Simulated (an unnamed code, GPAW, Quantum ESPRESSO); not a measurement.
# GaN: valence-band photoemission, part 6 of 9

What would valence photoemission of GaN look like, and what sets its shape?

unnamed code, Quantum ESPRESSO 7.5 and GPAW 26.7.0; DFT, PBEsol, plane-wave PAW, default files, scalar-relativistic (the session's first sound run).

So far. Step 4 (With LDA): At this level the gap is 1.73 eV on the path. Step 5 (The same cell in Quantum ESPRESSO): At this level the gap is 1.68 eV on the k-mesh of the self-consistent run, which can miss the band edges.

## Step 8: Quantum ESPRESSO: bands

Level of this step: DFT, PBEsol, plane waves, ultrasoft GBRV pseudopotentials, scalar-relativistic (Quantum ESPRESSO).

The bands are solved at chosen points on the fixed potential.

bands.in reads:

```
&control
  calculation = 'bands'
  prefix = 'pes'
  outdir = './tmp'
  pseudo_dir = './pp'
  verbosity = 'high'
/
&system
  ibrav = 0
  nat = 2
  ntyp = 2
  ecutwfc = 40.0
  ecutrho = 200.0
  occupations = 'smearing'
  nbnd = 20
  smearing = 'fd'
  degauss = 0.00147
/
&electrons
  conv_thr = 2e-09
  mixing_beta = 0.5
  electron_maxstep = 120
  diago_full_acc = .true.
/
ATOMIC_SPECIES
Ga 69.7230 ga_pbesol_v1.4.uspp.F.UPF
N 14.0070 n_pbesol_v1.2.uspp.F.UPF
CELL_PARAMETERS angstrom
 0.000000000 2.253500607 2.253500607
 2.253500607 0.000000000 2.253500607
 2.253500607 2.253500607 0.000000000
ATOMIC_POSITIONS crystal
Ga 0.000000000 0.000000000 0.000000000
N 0.250000000 0.250000000 0.250000000
K_POINTS crystal
92
 0.00000000 0.00000000 0.00000000 1
 -0.03333333 -0.03333333 0.00000000 1
 -0.06666667 -0.06666667 0.00000000 1
 -0.10000000 -0.10000000 0.00000000 1
 -0.13333333 -0.13333333 0.00000000 1
 -0.16666667 -0.16666667 0.00000000 1
 ! [... 84 more points ...]
 -0.50000000 -0.48333333 0.01666667 1
 -0.50000000 -0.50000000 0.00000000 1
```

On the command line:

```console
OMP_NUM_THREADS=1 mpirun -n 4 pw.x -nk 4 -in bands.in > bands.out
```

Output:

```text
[banner, memory and clock lines left out]
Program PWSCF v.7.5 starts

          URL

     Atomic positions and unit cell read from directory:
     ./tmp/pes.save/

     Message from routine setup:
     using ibrav=0 with symmetry is DISCOURAGED, use correct ibrav instead

     G-vector sticks info

     bravais-lattice index     =            0
     lattice parameter (alat)  =       6.0224  a.u.
     unit-cell volume          =     154.4542 (a.u.)^3
     number of atoms/cell      =            2
     number of atomic types    =            2
     number of electrons       =        24.00
     number of Kohn-Sham states=           20
     kinetic-energy cutoff     =      40.0000  Ry
     charge density cutoff     =     200.0000  Ry
     Exchange-correlation= SLA  PW   PSX  PSC
                           (   1   4  10   8   0   0   0)

     celldm(1)=   6.022427  celldm(2)=   0.000000  celldm(3)=   0.000000
     celldm(4)=   0.000000  celldm(5)=   0.000000  celldm(6)=   0.000000

     crystal axes: (cart. coord. in units of alat)
               a(1) = (   0.000000   0.707107   0.707107 )
               a(2) = (   0.707107   0.000000   0.707107 )
               a(3) = (   0.707107   0.707107   0.000000 )

     reciprocal axes: (cart. coord. in units 2 pi/alat)
               b(1) = ( -0.707107  0.707107  0.707107 )
               b(2) = (  0.707107 -0.707107  0.707107 )
               b(3) = (  0.707107  0.707107 -0.707107 )

     PseudoPot. # 1 for Ga read from file:
     ./pp/ga_pbesol_v1.4.uspp.F.UPF
     Pseudo is Ultrasoft + core correction, Zval = 19.0
     Generated by new atomic code, or converted to UPF format
     Using radial grid of  871 points,  6 beta functions with:
                l(1) =   0
                l(2) =   0
                l(3) =   1
                l(4) =   1
                l(5) =   2
                l(6) =   2
     Q(r) pseudized with  8 coefficients,  rinner =    1.250   1.250   1.250
                                                       1.250   1.250

     PseudoPot. # 2 for N  read from file:
     ./pp/n_pbesol_v1.2.uspp.F.UPF
     Pseudo is Ultrasoft + core correction, Zval =  5.0
     Generated by new atomic code, or converted to UPF format
     Using radial grid of  729 points,  4 beta functions with:
                l(1) =   0
                l(2) =   0
                l(3) =   1
                l(4) =   1
     Q(r) pseudized with  8 coefficients,  rinner =    0.900   0.900   0.900

     atomic species   valence    mass     pseudopotential
     Ga               19.00    69.72300     Ga( 1.00)
     N                 5.00    14.00700     N ( 1.00)

     24 Sym. Ops. (no inversion) found

                                    s                        frac. trans.

      isym =  1     identity

 cryst.   s( 1) = (     1          0          0      )
                  (     0          1          0      )
                  (     0          0          1      )

 cart.    s( 1) = (  1.0000000 -0.0000000  0.0000000 )
                  ( -0.0000000  1.0000000  0.0000000 )
                  ( -0.0000000  0.0000000  1.0000000 )

      isym =  2     180 deg rotation - cart. axis [0,0,1]

 cryst.   s( 2) = (     0          1         -1      )
                  (     1          0         -1      )
                  (     0          0         -1      )

 cart.    s( 2) = ( -1.0000000  0.0000000  0.0000000 )
                  (  0.0000000 -1.0000000  0.0000000 )
                  (  0.0000000 -0.0000000  1.0000000 )

      isym =  3     180 deg rotation - cart. axis [0,1,0]

 cryst.   s( 3) = (     0         -1          1      )
                  (     0         -1          0      )
                  (     1         -1          0      )

 cart.    s( 3) = ( -1.0000000 -0.0000000 -0.0000000 )
                  (  0.0000000  1.0000000 -0.0000000 )
                  (  0.0000000  0.0000000 -1.0000000 )

      isym =  4     180 deg rotation - cart. axis [1,0,0]

 cryst.   s( 4) = (    -1          0          0      )
                  (    -1          0          1      )
                  (    -1          1          0      )

 cart.    s( 4) = (  1.0000000  0.0000000 -0.0000000 )
                  ( -0.0000000 -1.0000000 -0.0000000 )
                  ( -0.0000000 -0.0000000 -1.0000000 )

      isym =  5     120 deg rotation - cart. axis [-1,-1,-1]

 cryst.   s( 5) = (     0          0          1      )
[...]
cart.    s( 5) = (  0.0000000  1.0000000 -0.0000000 )
[...]
isym =  6     120 deg rotation - cart. axis [-1,1,1]

 cryst.   s( 6) = (     1         -1          0      )
[...]
cart.    s( 6) = ( -0.0000000 -1.0000000 -0.0000000 )
[...]
isym =  7     120 deg rotation - cart. axis [1,1,-1]

 cryst.   s( 7) = (    -1          1          0      )
[...]
cart.    s( 7) = ( -0.0000000  1.0000000  0.0000000 )
[...]
isym =  8     120 deg rotation - cart. axis [1,-1,1]

 cryst.   s( 8) = (     0          0         -1      )
[...]
cart.    s( 8) = (  0.0000000 -1.0000000  0.0000000 )
[...]
isym =  9     120 deg rotation - cart. axis [1,1,1]

 cryst.   s( 9) = (     0          1          0      )
[...]
cart.    s( 9) = ( -0.0000000  0.0000000  1.0000000 )
[...]
isym = 10     120 deg rotation - cart. axis [-1,1,-1]

 cryst.   s(10) = (    -1          0          1      )
[...]
cart.    s(10) = (  0.0000000 -0.0000000  1.0000000 )
[...]
isym = 11     120 deg rotation - cart. axis [1,-1,-1]

 cryst.   s(11) = (     1          0         -1      )
[...]
cart.    s(11) = (  0.0000000  0.0000000 -1.0000000 )
[...]
isym = 12     120 deg rotation - cart. axis [-1,-1,1]

 cryst.   s(12) = (     0         -1          0      )
[...]
cart.    s(12) = ( -0.0000000 -0.0000000 -1.0000000 )
[...]
isym = 13     inv. 180 deg rotation - cart. axis [1,1,0]

 cryst.   s(13) = (     1          0         -1      )
[...]
cart.    s(13) = (  0.0000000 -1.0000000  0.0000000 )
[...]
isym = 14     inv. 180 deg rotation - cart. axis [1,-1,0]

 cryst.   s(14) = (     0          1          0      )
[...]
cart.    s(14) = ( -0.0000000  1.0000000  0.0000000 )
[...]
isym = 15     inv.  90 deg rotation - cart. axis [0,0,-1]

 cryst.   s(15) = (     0         -1          0      )
[...]
cart.    s(15) = ( -0.0000000 -1.0000000 -0.0000000 )
[...]
Davidson diagonalization with overlap

     Computing kpt #:     1  of    23 on this pool

     Computing kpt #:     2  of    23 on this pool

     Computing kpt #:     3  of    23 on this pool

     Computing kpt #:     4  of    23 on this pool

     Computing kpt #:     5  of    23 on this pool

     Computing kpt #:     6  of    23 on this pool

     Computing kpt #:     7  of    23 on this pool

     Computing kpt #:     8  of    23 on this pool

     Computing kpt #:     9  of    23 on this pool

     Computing kpt #:    10  of    23 on this pool

     Computing kpt #:    11  of    23 on this pool

     Computing kpt #:    12  of    23 on this pool

     Computing kpt #:    13  of    23 on this pool

     Computing kpt #:    14  of    23 on this pool

     Computing kpt #:    15  of    23 on this pool

     Computing kpt #:    16  of    23 on this pool

     Computing kpt #:    17  of    23 on this pool

     Computing kpt #:    18  of    23 on this pool

     Computing kpt #:    19  of    23 on this pool

     Computing kpt #:    20  of    23 on this pool

     Computing kpt #:    21  of    23 on this pool

     Computing kpt #:    22  of    23 on this pool

     Computing kpt #:    23  of    23 on this pool

     ethr =  8.33E-12,  avg # of iterations = 33.6

     End of band structure calculation

          k = 0.0000 0.0000 0.0000 (   645 PWs)   bands (ev):

   -81.7937 -81.7937 -81.7937  -5.2330  -2.7124  -2.7124  -2.7124  -2.3854
    -2.3854  10.6959  10.6959  10.6959  12.3800  20.9077  20.9077  20.9077
    28.0724  29.3265  29.3265  29.3265

          k =-0.0000-0.0000-0.0471 (   645 PWs)   bands (ev):

   -81.7938 -81.7938 -81.7938  -5.2157  -2.7095  -2.7095  -2.7090  -2.3868
    -2.3846  10.5081  10.6582  10.6582  12.5732  20.7972  20.9457  20.9457
    28.1019  28.5966  29.4047  29.4047

          k =-0.0000-0.0000-0.0943 (   645 PWs)   bands (ev):

   -81.7938 -81.7938 -81.7938  -5.1645  -2.7007  -2.7007  -2.6982  -2.3906
    -2.3821  10.0899  10.5484  10.5484  13.0046  20.4942  21.0573  21.0573
    27.1152  28.8137  29.6380  29.6380

          k = 0.0000 0.0000-0.1414 (   657 PWs)   bands (ev):

   -81.7941 -81.7941 -81.7941  -5.0824  -2.6863  -2.6863  -2.6784  -2.3959
    -2.3780   9.5940  10.3755  10.3755  13.5127  20.0614  21.2356  21.2356
    25.9146  29.5182  30.0230  30.0230

          k = 0.0000 0.0000-0.1886 (   665 PWs)   bands (ev):

   -81.7945 -81.7943 -81.7943  -4.9740  -2.6668  -2.6668  -2.6479  -2.4001
    -2.3726   9.0752  10.1525  10.1525  14.0264  19.5620  21.4717  21.4717
    24.8000  30.4049  30.5537  30.5537

          k =-0.0000-0.0000-0.2357 (   665 PWs)   bands (ev):

   -81.7946 -81.7944 -81.7944  -4.8466  -2.6427  -2.6427  -2.6072  -2.3963
    -2.3660   8.5517   9.8943   9.8943  14.5017  19.0477  21.7551  21.7551
    23.8166  30.9975  31.2224  31.2224

          k = 0.0000 0.0000-0.2828 (   653 PWs)   bands (ev):

   -81.7945 -81.7942 -81.7942  -4.7095  -2.6148  -2.6148  -2.5674  -2.3653
    -2.3585   8.0298   9.6158   9.6158  14.8920  18.5643  22.0756  22.0756
    22.9949  31.2897  32.0195  32.0195

          k = 0.0000 0.0000-0.3300 (   649 PWs)   bands (ev):

   -81.7945 -81.7942 -81.7942  -4.5734  -2.5841  -2.5841  -2.5489  -2.3505
    -2.2786   7.5119   9.3308   9.3308  15.1412  18.1596  22.3603  22.4229
    22.4229  31.6345  32.6909  32.9335

          k =-0.0000-0.0000-0.3771 (   649 PWs)   bands (ev):

[...]
22.7867  32.0312  32.9244  33.9491

          k =-0.0000-0.0000-0.4243 (   652 PWs)   bands (ev):

[...]
23.1557  32.4780  33.0228  35.0400

          k =-0.0000-0.0000-0.4714 (   644 PWs)   bands (ev):

[...]
23.5167  32.9716  32.9992  36.1282

          k = 0.0000 0.0000-0.5185 (   660 PWs)   bands (ev):

[...]
23.8534  32.8777  33.5050  36.8431

          k = 0.0000 0.0000-0.5657 (   664 PWs)   bands (ev):

[...]
24.1475  32.7041  34.0634  36.7575

          k = 0.0000 0.0000-0.6128 (   664 PWs)   bands (ev):

[...]
24.3785  32.5318  34.6126  36.4617

          k =-0.0000-0.0000-0.6600 (   668 PWs)   bands (ev):

[...]
24.5268  32.4075  35.0691  36.2422

          k = 0.0000 0.0000-0.7071 (   652 PWs)   bands (ev):

[...]
24.5781  32.3624  35.2635  36.1642

          k = 0.0118 0.0118-0.7071 (   652 PWs)   bands (ev):

[...]
k = 0.0236 0.0236-0.7071 (   652 PWs)   bands (ev):

[...]
k = 0.0354 0.0354-0.7071 (   652 PWs)   bands (ev):

[...]
k = 0.0471 0.0471-0.7071 (   660 PWs)   bands (ev):

[...]
k = 0.0589 0.0589-0.7071 (   660 PWs)   bands (ev):

[...]
k = 0.0707 0.0707-0.7071 (   660 PWs)   bands (ev):

[...]
k = 0.0825 0.0825-0.7071 (   660 PWs)   bands (ev):

[...]
k = 0.0943 0.0943-0.7071 (   660 PWs)   bands (ev):

[...]
k = 0.5303-0.0000-0.5303 (   670 PWs)   bands (ev):

[...]
k = 0.4950-0.0000-0.4950 (   670 PWs)   bands (ev):

[...]
k = 0.3889-0.0000-0.3889 (   668 PWs)   bands (ev):

[...]
k = 0.3182-0.0000-0.3182 (   654 PWs)   bands (ev):

[...]
k = 0.2828-0.0000-0.2828 (   648 PWs)   bands (ev):

[...]
k = 0.2475-0.0000-0.2475 (   648 PWs)   bands (ev):

[...]
k = 0.1414-0.0000-0.1414 (   658 PWs)   bands (ev):

[...]
k = 0.0707-0.0000-0.0707 (   650 PWs)   bands (ev):

[...]
k = 0.0354-0.0000-0.0354 (   645 PWs)   bands (ev):

[...]
k = 0.0000 0.0000 0.0000 (   645 PWs)   bands (ev):

[...]
k = 0.3300-0.0000-0.7071 (   674 PWs)   bands (ev):

[...]
k = 0.2828-0.0000-0.7071 (   670 PWs)   bands (ev):

[...]
k = 0.2593-0.0000-0.7071 (   670 PWs)   bands (ev):

[...]
k = 0.2357-0.0000-0.7071 (   674 PWs)   bands (ev):

[...]
k = 0.2121-0.0000-0.7071 (   670 PWs)   bands (ev):

[...]
k = 0.1886-0.0000-0.7071 (   666 PWs)   bands (ev):

[...]
k = 0.1650 0.0000-0.7071 (   666 PWs)   bands (ev):

[...]
24.9834  32.6906  33.1121  35.1969

          k = 0.1414 0.0000-0.7071 (   662 PWs)   bands (ev):

[...]
24.8763  32.9501  33.2693  35.2191

          k = 0.1179 0.0000-0.7071 (   662 PWs)   bands (ev):

[...]
24.7852  32.7963  33.8613  35.2341

          k = 0.0943 0.0000-0.7071 (   662 PWs)   bands (ev):

[...]
24.7106  32.6559  34.4554  35.2446

          k = 0.0707 0.0000-0.7071 (   662 PWs)   bands (ev):

   -81.7960 -81.7949 -81.7947  -4.1125  -2.6228  -2.4179  -2.4033  -2.3113
    -0.6659   4.5415   7.8529   7.8686  14.1511  17.4010  22.2182  24.2505
    24.6525  32.5354  35.0349  35.2523

          k = 0.0471 0.0000-0.7071 (   654 PWs)   bands (ev):

   -81.7957 -81.7947 -81.7947  -4.1127  -2.6258  -2.4102  -2.4035  -2.3091
    -0.6817   4.5240   7.9116   7.9193  14.0267  17.3159  22.2421  24.4290
    24.6112  32.4421  35.2582  35.5691

          k = 0.0236 0.0000-0.7071 (   650 PWs)   bands (ev):

   -81.7957 -81.7946 -81.7945  -4.1127  -2.6277  -2.4054  -2.4037  -2.3078
    -0.6914   4.5134   7.9487   7.9507  13.9500  17.2636  22.2566  24.5403
    24.5864  32.3828  35.2622  35.9904

          k = 0.0000 0.0000-0.7071 (   652 PWs)   bands (ev):

   -81.7957 -81.7946 -81.7946  -4.1128  -2.6283  -2.4038  -2.4038  -2.3074
    -0.6948   4.5098   7.9614   7.9614  13.9241  17.2459  22.2614  24.5781
    24.5781  32.3624  35.2635  36.1642

     XML data file, pseudopotentials, collected wavefunctions

```

This step gave:

```
gap on the path              : 1.684 eV
least direct gap on the path : 1.684 eV
```

The electronic bands at the labelled points (eV, zero at the valence-band maximum; v1 is the highest filled band, c1 the lowest empty one):

```
          point      v4     v3     v2     v1    c1
              Γ  -13.08   0.00   0.00   0.00  1.68
0.47 of the way  -12.97  -3.18  -1.36  -1.36  4.45
              X  -11.39  -6.19  -2.73  -2.73  3.23
0.47 of the way  -11.32  -6.10  -3.32  -2.61  3.76
              U  -11.22  -5.93  -4.31  -2.20  4.88
      jump to K  -11.22  -5.93  -4.31  -2.20  4.88
0.47 of the way  -12.64  -4.49  -2.39  -0.63  5.43
              Γ  -13.08   0.00   0.00   0.00  1.68
0.47 of the way  -13.08  -3.56  -0.48  -0.48  3.89
              L  -11.82  -7.12  -0.98  -0.98  4.56
0.47 of the way  -11.54  -6.56  -2.87  -1.69  6.39
              W  -11.10  -5.75  -3.74  -3.70  6.11
0.47 of the way  -11.23  -5.98  -3.31  -3.27  4.61
              X  -11.39  -6.19  -2.73  -2.73  3.23
```

The electronic bands as a text plot (rows in eV, shown from -8.0 to 6.7 only):

```
    6.4 |                   +++                       +++++
    5.8 |                  +   +                     +     ++
    5.1 |                 +     +                  ++
    4.5 |     +++        +       +           ++++++          +
    3.9 |    +   ++    ++         +         +                 ++
    3.3 |   +      ++++            +      ++                    +
    2.7 |  +                        +    +
    2.1 |++                          ++++
    1.5 |
    0.9 |
    0.3 |*                           ****
   -0.4 |****                   *************
   -1.0 |  * *                **  ** *   *   ********
   -1.6 |   * **           ***   *  *              ***
   -2.2 |    *  ***     ***     *  *      *           **
   -2.8 |          *****       *  *        *         *  *     ***
   -3.4 |     **       *     **  *          *         ** *****
   -4.0 |       *       ** **                           ***
   -4.6 |        *        *     *            *
   -5.2 |         *           **              *
   -5.9 |          **  *******                          ********
   -6.5 |            **                        *     ***        *
   -7.1 |                                       *****
   -7.7 |
         Γ           X  U|K            Γ         L        W     X
```

The path shows a direct gap of 1.68 eV (valence top at Γ, conduction bottom at Γ).

(Part 6 of 9 ends here.)

[Logs are printed without paths, hosts, clocks, repeated set-up lines and the standing remarks that a program may print on its own settings, such as how far it seeks lower states.]

[Hosts, paths, dates, database ids (printed as entryN), source tags and the programs' standing remarks are cut or masked in the printed files.]

[Maps of the electrostatic potential energy from the unnamed code leave out the sawtooth potential of an applied field or a dipole correction, so their vacuum need not be flat; work functions include it.]

[Peak lists hold at most the 14 tallest peaks of each spectrum; further lines can be left out.]
